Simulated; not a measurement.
# The substitutional impurity N_Cl in KCl (Fm-3m) at charge 0, part 2 of 2

Aim: the structure, spin and electronic states of N_Cl in KCl (Fm-3m) with charge 0. The model is a cell of 54 host atoms with 1 Cl taken out and 1 N put in.

Plane-wave PAW DFT, PBEsol; relaxation and single points of a defect supercell.

So far: Set-up; Geometry, PBEsol.

### 3. Single point

Level of this step: plane-wave PAW DFT, PBEsol; single point of a neutral defect supercell on the structure relaxed with PBEsol.

Defect states can disperse in a cell of this size, so the energy is taken again at a 2×2×2 shifted mesh, on the relaxed structure. This run also reports how far each state near the gap is spread, and the spin density at the nuclei.

The sampling is now a 2×2×2 shifted mesh.

File q0_M2.point/input.yaml:

```yaml
crystal:
  checkpoint: "../q0_M2.relax.run"
  host: checkpoint
basis:
  ecutwfc: 420
  xc_grid: 2
hamiltonian:
  xc: pbesol
kpoints:
  mp_grid: { grid: [2, 2, 2], shift: [0.5, 0.5, 0.5] }
magnetization:
  spin_polarized: true
  initial_magnetization: 2
  spin_locking: { lock_magnetization: hard }
scf:
  occupations: { method: fermi_dirac, width: 0.01 }
  max_iter: 100
output:
  forces: true
  eigenvalues: true
  charged_corrections:
    epsilon: 2.38
    static_epsilon: 5.25
    defect_position: [0.5, 0.5, 0.5]
  eigenstates: { localisation: true }
  populations: true
  efg: {}
  band_densities: [{ bands: [v1, v1] }, { bands: [c1, c1] }]
  write_density: true
  write_potential: true
  volumetric_format: npy
checkpoint:
  read: "../q0_M2.relax.run"
  write: "../q0_M2.point.run"
  compress: false
  write_wavefunctions: false
  write_every: 100000
```

Run with:

```
dft run input.yaml --threads 4 --pin off --max-ram 14131MiB --backend cpu --events-out ev --progress --plain --runs-dir out
```

Numbers of over 12 decimals in the logs are rounded to 6 here.

Log:

```text
[...]
crystal.checkpoint: the structure is that of <dir>, a `relax` run, at its step 5: its result, under pbesol at a charge of 0 e; 54 atoms read, 0 with a starting moment; crystal.structure_sha256 for this input is
[...]
Crystal: 54 atoms, lattice volume = 1642.389 Å³
Basis set: ecut = 420 eV, 32143 PW (Γ), exchange–correlation on 180×180×180 points (8 copies of the dense FFT grid, shifted against one another)
Bands: 270, of which v1, the nominal top of the filled ones, is band 215 counted from 1 (214 counted from 0)
Symmetry: 1 space group operations
[...]
k-points: 4 of 8 (time reversal used)
[...]
Stability of the state it starts from, as read at its close in the collinear treatment: not read negative (Ritz values of 1 − χ₀K, real part plus size of imaginary part, from 0.090 to 0.10, by its mixing steps under no symmetry); [...]
Starting moments: Σ|m| = 2 μB on 54 of 54 sites; this step starts from the density that it was given
[...]
iter 1 solved again at ethr=3.90e-8 eV; its pass at ethr=3.10e-3 eV (dr2=1.68e-4 eV) is discarded
[...]
SCF iter   4: F=-68990.633934 eV  HF=-68990.633934 eV  |F-HF|=1.00e-7  |Δ(HF+E_count)|=   2.46e-6  Δρ=1.08e-6 (↑1.06e-6 ↓1.08e-6)  dr2=7.16e-8  dr2_m=2.20e-9  M=2.000 μB ∫|m|=2.065 μB  ethr=2.33e-11  ⟨swp⟩=17.2  Hψ=17990  notcnv=0
SCF 1 converged in 4 iterations: F = -68990.633934 eV  dr2 = 7.16e-8
[...]
SCF converged after 4 iterations
Magnetization: 2.0000 μB (216.0000 up, 214.0000 down)
Absolute magnetization: 2.0656 μB (∫|ρ↑−ρ↓|, with the PAW one-centre terms)
[...]
Per-site moments (μB) at R_I (Å): [(2.712001663046563e-5, 1.296567), (1.2658870922822531e-5, 1.287229), (3.549615204622521e-5, 1.286554), [... 51 left out ...]
Free energy (F): -68990.633934 eV
[...]
Internal energy: -68990.633934 eV  (E = F + TS)
E sigma→0 (E₀):  -68990.633934 eV
Fermi energy:    3.769683 (↑ 4.295860, ↓ 3.769683) eV
[...]
--- Forces (eV/Å), atoms counted from 1 ---
  atom   1  K      0.00000349    -0.00000386    -0.00006594
  atom   2  Cl    -0.00005868    -0.00038595    -0.00036980
  [... 21 atoms left out ...]
  atom  24  Cl    -0.00008350     0.00289866    -0.00266616
  [... 3 atoms left out ...]
  atom  28  N     -0.00146106    -0.00087004    -0.00004348
  atom  29  K      0.01734888     0.01537257     0.00025013
  [... 3 atoms left out ...]
  atom  33  K      0.01205781     0.00226047     0.01632205
  [... 1 atom left out ...]
  atom  35  K     -0.00205160    -0.01206501    -0.01718164
  [... 4 atoms left out ...]
  atom  40  Cl    -0.00033085     0.00062502     0.00025950
  [... 3 atoms left out ...]
  atom  44  Cl    -0.00049840     0.00042403     0.00079485
  atom  45  K      0.00143364     0.01124569     0.01707757
  [... 1 atom left out ...]
  atom  47  K     -0.01175577    -0.00025489    -0.01597919
  [... 3 atoms left out ...]
  atom  51  K     -0.01608870    -0.01522626    -0.00032826
  [... 3 atoms left out ...]
  max |Σ_I F_I| component: 7.75e-6 eV/Å
--- PAW observables at the nuclei: V_zz in 10²¹ V/m², potentials from the cell's mean, atoms counted from 1 ---
  [... 46 lines on atoms farther from the defect left out ...]
  atom  24  Cl V_zz =    +0.500922   η = 0.3929   by run symmetry: allowed
            electrostatic potential = -1772.771432 V   contact ρ = 24015.914967 e/Å³   contact ρ_s (e/Å³): all electrons +0.008382, valence +0.009098
  [... 6 lines on atoms farther from the defect left out ...]
  atom  28  N  V_zz =   -14.849382   η = 0.0004   by run symmetry: allowed
[...]
atom  29  K  V_zz =    +0.550340   η = 0.4073   by run symmetry: allowed
[...]
atom  33  K  V_zz =    +0.571535   η = 0.4063   by run symmetry: allowed
[...]
atom  35  K  V_zz =    +0.567483   η = 0.3983   by run symmetry: allowed
[...]
atom  40  Cl V_zz =    +0.493240   η = 0.4116   by run symmetry: allowed
[...]
atom  44  Cl V_zz =    +0.501353   η = 0.3857   by run symmetry: allowed
[...]
atom  45  K  V_zz =    +0.570951   η = 0.3892   by run symmetry: allowed
[...]
atom  47  K  V_zz =    +0.568936   η = 0.4160   by run symmetry: allowed
[...]
atom  51  K  V_zz =    +0.553163   η = 0.4069   by run symmetry: allowed
[...]
--- Band table (eV; the first three rows and the last of 8) ---
[...]
[... further k-points left out ...]
--- Löwdin populations: 54 sites ---
  site symbol       q [e]    m [muB]
     0      K      8.2404     0.0000
     1     Cl      7.7002     0.0000
  [... 21 atoms left out ...]
    23     Cl      7.6991     0.0017
  [... 3 atoms left out ...]
    27      N      5.6984     1.9802
    28      K      8.2393     0.0009
  [... 3 atoms left out ...]
    32      K      8.2389     0.0012
  [... 1 atom left out ...]
    34      K      8.2390     0.0012
  [... 4 atoms left out ...]
    39     Cl      7.6991     0.0017
  [... 3 atoms left out ...]
    43     Cl      7.6991     0.0017
    44      K      8.2390     0.0011
  [... 1 atom left out ...]
    46      K      8.2389     0.0012
  [... 3 atoms left out ...]
    50      K      8.2392     0.0010
  [... 3 atoms left out ...]
  spilling = 0.003782 (of n_electrons = 430.000000)
--- Band densities, each state counted as filled ---
  window                                       electrons  max residual (eV)  cut levels
  bands: [v1, v1]                    1.000000 + 1.000000             9.7e-5           0
  bands: [c1, c1]                    1.000000 + 1.000000             1.0e-4           0
```

Wall time 5.2 min (4 threads of Arm Neoverse V1, shared host); peak memory 8 GiB; 21 min of CPU time.

Reading the cycles: dr2 is the Hartree energy of the density residual (eV), the measure of convergence; HF is the Harris–Foulkes estimate of the energy, which meets the free energy F at convergence.

Under PBEsol at a 2×2×2 shifted mesh the largest force component on this structure is 0.02 eV/Å.

From eigenstates.tsv, first k-point; energies on the run's zero. The participation number counts the atoms that a state is spread over, of 54; bands count from 0.

| spin | band | energy (eV) | occupation | participation | largest share on | share |
| --- | --- | --- | --- | --- | --- | --- |
| down | 208 | 0.722 | 1.00 | 20.7 | Cl50 | 0.09 |
| down | 209 | 0.722 | 1.00 | 20.6 | Cl18 | 0.09 |
| down | 210 | 0.791 | 1.00 | 27.0 | Cl6 | 0.05 |
| down | 211 | 0.855 | 1.00 | 27.0 | Cl38 | 0.05 |
| down | 212 | 0.855 | 1.00 | 26.9 | Cl6 | 0.05 |
| down | 213 | 3.430 | 1.00 | 1.3 | N28 | 0.87 |
| down | 214 | 4.120 | 0.00 | 1.4 | N28 | 0.85 |
| down | 215 | 4.122 | 0.00 | 1.4 | N28 | 0.85 |
| down | 216 | 6.174 | 0.00 | 53.8 | K1 | 0.02 |
| down | 217 | 7.284 | 0.00 | 53.9 | K1 | 0.02 |
| down | 218 | 7.552 | 0.00 | 52.1 | K27 | 0.03 |
| up | 210 | 0.790 | 1.00 | 27.1 | Cl6 | 0.05 |
| up | 211 | 0.849 | 1.00 | 27.3 | Cl38 | 0.05 |
| up | 212 | 0.849 | 1.00 | 27.3 | Cl6 | 0.05 |
| up | 213 | 1.163 | 1.00 | 1.3 | N28 | 0.86 |
| up | 214 | 1.164 | 1.00 | 1.3 | N28 | 0.86 |
| up | 215 | 2.426 | 1.00 | 1.2 | N28 | 0.90 |
| up | 216 | 6.152 | 0.00 | 53.8 | N28 | 0.02 |
| up | 217 | 7.257 | 0.00 | 53.7 | N28 | 0.03 |
| up | 218 | 7.551 | 0.00 | 52.2 | K27 | 0.03 |
| up | 219 | 7.569 | 0.00 | 52.6 | K19 | 0.02 |
| up | 220 | 7.569 | 0.00 | 52.6 | K15 | 0.02 |

Under PBEsol at the first k-point of a 2×2×2 shifted mesh, the highest filled state is spin down, spread over 1 of 54 atoms, and the lowest empty one, 0.69 eV above it, is spin down, spread over 1 of 54 atoms.

Valence electrons by atom (Löwdin), nearest atoms first, with the excess over far atoms of the same element, which can also hold differences between inequivalent host sites (the log counts sites from 0):

| atom | distance from the centre (Å) | electrons | excess |
| --- | --- | --- | --- |
| N28 | 0.00 | 5.698 | - |
| K45 | 3.03 | 8.239 | -0.001 |
| K47 | 3.03 | 8.239 | -0.002 |
| K29 | 3.03 | 8.239 | -0.001 |
| K51 | 3.03 | 8.239 | -0.001 |
| K33 | 3.03 | 8.239 | -0.001 |
| K35 | 3.03 | 8.239 | -0.001 |
| Cl44 | 4.36 | 7.699 | -0.001 |

The largest moments in the atoms' spheres: N28 1.76, K47 0.00, K33 0.00, K35 0.00, K45 0.00, K51 0.00 μB.

Isotropic hyperfine couplings from the contact spin densities (Fermi contact term with core polarisation, no dipolar part), the largest:

| atom | isotope | distance from the centre (Å) | contact spin density (e/Å³) | A (MHz) |
| --- | --- | --- | --- | --- |
| N28 | 14N | 0.00 | 0.125 | 3.0 |
| K47 | 39K | 3.03 | 0.0711 | 1.1 |
| K33 | 39K | 3.03 | 0.0698 | 1.1 |
| K35 | 39K | 3.03 | 0.0692 | 1.1 |
| K45 | 39K | 3.03 | 0.0684 | 1.1 |
| K51 | 39K | 3.03 | 0.0656 | 1.0 |
| K29 | 39K | 3.03 | 0.0653 | 1.0 |
| Cl12 | 35Cl | 4.37 | 0.00839 | 0.3 |
| Cl44 | 35Cl | 4.36 | 0.00839 | 0.3 |
| Cl24 | 35Cl | 4.36 | 0.00838 | 0.3 |

Spin density in the ac plane at fractional y = 0.500, through the centre, with atoms of Cl and N within 0.45 Å of it.

Ten even steps from '0' (0.0 e/Å³) to '9' (1.1 e/Å³), each cell a mean:
```
0000000000000000000000000000000000000
0000000000000000000000000000000000000
0000000000000000000000000000000000000
0000000000000000000000000000000000000
0000000000000000000000000000000000000
0000000000000000000000000000000000000
0000000000000000000000000000000000000
0000000000000000000000000000000000000
0000000000000000000000000000000000000
0000000000000000000000000000000000000
0000000000000001353000000000000000000
0000000000000000289410000000000000000
0000000000000000014961000000000000000
0000000000000000000121000000000000000
0000000000000000000000000000000000000
0000000000000000000000000000000000000
0000000000000000000000000000000000000
0000000000000000000000000000000000000
0000000000000000000000000000000000000
0000000000000000000000000000000000000
0000000000000000000000000000000000000
0000000000000000000000000000000000000
0000000000000000000000000000000000000
0000000000000000000000000000000000000
```
Columns run along a (13.2 Å), rows up along c (13.2 Å). Atoms in or near the plane, at fractional coordinates: Cl at (0.17, 0.17), Cl at (0.16, 0.50), Cl at (0.17, 0.83), Cl at (0.50, 0.17), N at (0.50, 0.50), Cl at (0.50, 0.83), Cl at (0.83, 0.17), Cl at (0.83, 0.50), Cl at (0.83, 0.83).

Electrostatic potential energy in the ac plane at fractional y = 0.500, through the centre, with atoms of Cl and N within 0.45 Å of it. With pseudopotentials it is smooth inside the atoms' cores, unlike the true potential.

Ten even steps from '0' (-45 eV) to '9' (7 eV), each cell a mean:
```
9999999999999999999999999999999999999
9999999999999999999999999999999999999
9998545899999999533699999999743589999
9998400169999999500048999999710037999
9999730027999999841017999999962005999
9999997568999999998668999999998767999
9999999999999999999999999999999999999
9999999999999999999999999999999999999
9999999999999999999999999999999999999
9999999999999999999999999999999999999
9998435899999999856899999999743589999
9998300269999999710179999999720027999
9999720038999999972149999999962005999
9999997678999999999889999999998667999
9999999999999999999999999999999999999
9999999999999999999999999999999999999
9999999999999999999999999999999999999
9999999999999999999999999999989999999
9998535899999999634799999999633589999
9998300169999999400049999999610038999
9999730038999999841017999999962016999
9999997678999999997668999999998768999
9999999999999999999999999999999999999
9999999999999999999999999999999999999
```
Columns run along a (13.2 Å; values clipped at the 3rd and 97th percentile), rows up along c (13.2 Å). Atoms in or near the plane, at fractional coordinates: Cl at (0.17, 0.17), Cl at (0.16, 0.50), Cl at (0.17, 0.83), Cl at (0.50, 0.17), N at (0.50, 0.50), Cl at (0.50, 0.83), Cl at (0.83, 0.17), Cl at (0.83, 0.50), Cl at (0.83, 0.83).

Valence density in the ac plane at fractional y = 0.500, through the centre, with atoms of Cl and N within 0.45 Å of it. It is the smooth field of the valence electrons, not physical close to the nuclei.

Ten even steps from '0' (0.0 e/Å³) to '9' (3.4 e/Å³), each cell a mean:
```
0000000000000000000000000000000000000
0000000000000000110000000000010000000
0001343100000001343210000001244310000
0001442420000001342331000000242242000
0000243442000000134442000000024343100
0000012331000000001221000000001222100
0000000000000000000000000000000000000
0000000000000000000000000000000000000
0000000000000000000000000000000000000
0000100000000000000000000000010000000
0002343100000000133200000000244310000
0001432420000000279830000000243242000
0000243441000000137741000000024343100
0000012321000000001110000000001232100
0000000000000000000000000000000000000
0000000000000000000000000000000000000
0000000000000000000000000000000000000
0000110000000000110000000000111000000
0001343100000001343200000001344310000
0001432420000001342331000000242241000
0000243441000000133342000000124343100
0000012321000000002331000000001221000
0000000000000000000000000000000000000
0000000000000000000000000000000000000
```
Columns run along a (13.2 Å), rows up along c (13.2 Å). Atoms in or near the plane, at fractional coordinates: Cl at (0.17, 0.17), Cl at (0.16, 0.50), Cl at (0.17, 0.83), Cl at (0.50, 0.17), N at (0.50, 0.50), Cl at (0.50, 0.83), Cl at (0.83, 0.17), Cl at (0.83, 0.50), Cl at (0.83, 0.83).

From the caveats of place-levels on the PBEsol run of this state at a 2×2×2 shifted mesh, each cut to its opening words:

- charge 0 (2 μB): its alignment with the host at atomic sites is doubtful: the cell is too small to show whether the defect's potential has decayed: take a larger one
- charge 0 (2 μB): flagged: stability check not made

### 4. Results

```
charge                                                                 : 0
total moment                                                           : 2.00 μB, locked in the input
energy gained in the first finished relaxation of this state as set up : 0.18 eV, from the randomly displaced start
largest displacement from the ideal sites                              : 0.11 Å
neighbours of N28                                                      : K 3.03, K 3.03, K 3.03, K 3.03, K 3.03, K 3.03 Å
move of N28 off its site                                               : 0.00 Å
highest filled state at the first k-point                              : spin down, spread over 1 of 54 atoms
lowest empty state at the first k-point                                : 0.69 eV above it, spin down, spread over 1 of 54 atoms
largest moment in an atom's sphere                                     : 1.76 μB on N28
largest contact hyperfine coupling                                     : 3.0 MHz (14N, N28)
```

In words: At charge 0 the cell relaxes by 0.18 eV from its start (a figure that depends in part on that start) in its first finished relaxation; after the last one (PBEsol) atoms stand up to 0.11 Å from the ideal sites; at the first k-point the highest filled state is spread over 1 of 54 atoms and the lowest empty one lies 0.69 eV above it. place-levels (PBEsol) holds charge 0 at 2 μB (lowest) and 0 μB (1.27 eV over the lowest), and puts (0/−1) at 3.79 eV above the valence top, with a gap of 5.10 eV. The energy fell by 0.175 eV from the randomly displaced start; against the sites as typed, K51 ends farthest off, by 0.11 Å, once the mean shift is taken out. What this leaves open: PBEsol makes the gap too small and tends to spread out bound carriers.

[Logs are printed without paths, hosts, clocks, repeated set-up lines and the standing remarks that a program may print on its own settings, such as how far it seeks lower states.]

[Hosts, paths, dates, database ids (printed as entryN), source tags and the programs' standing remarks are cut or masked in the printed files.]

[A defect's name tells the site on which it was built; relaxed atoms can leave that site.]

[For some hosts the program warned that the k-mesh of the response run may be too coarse for force constants and the static dielectric constant; such warnings are not shown here.]
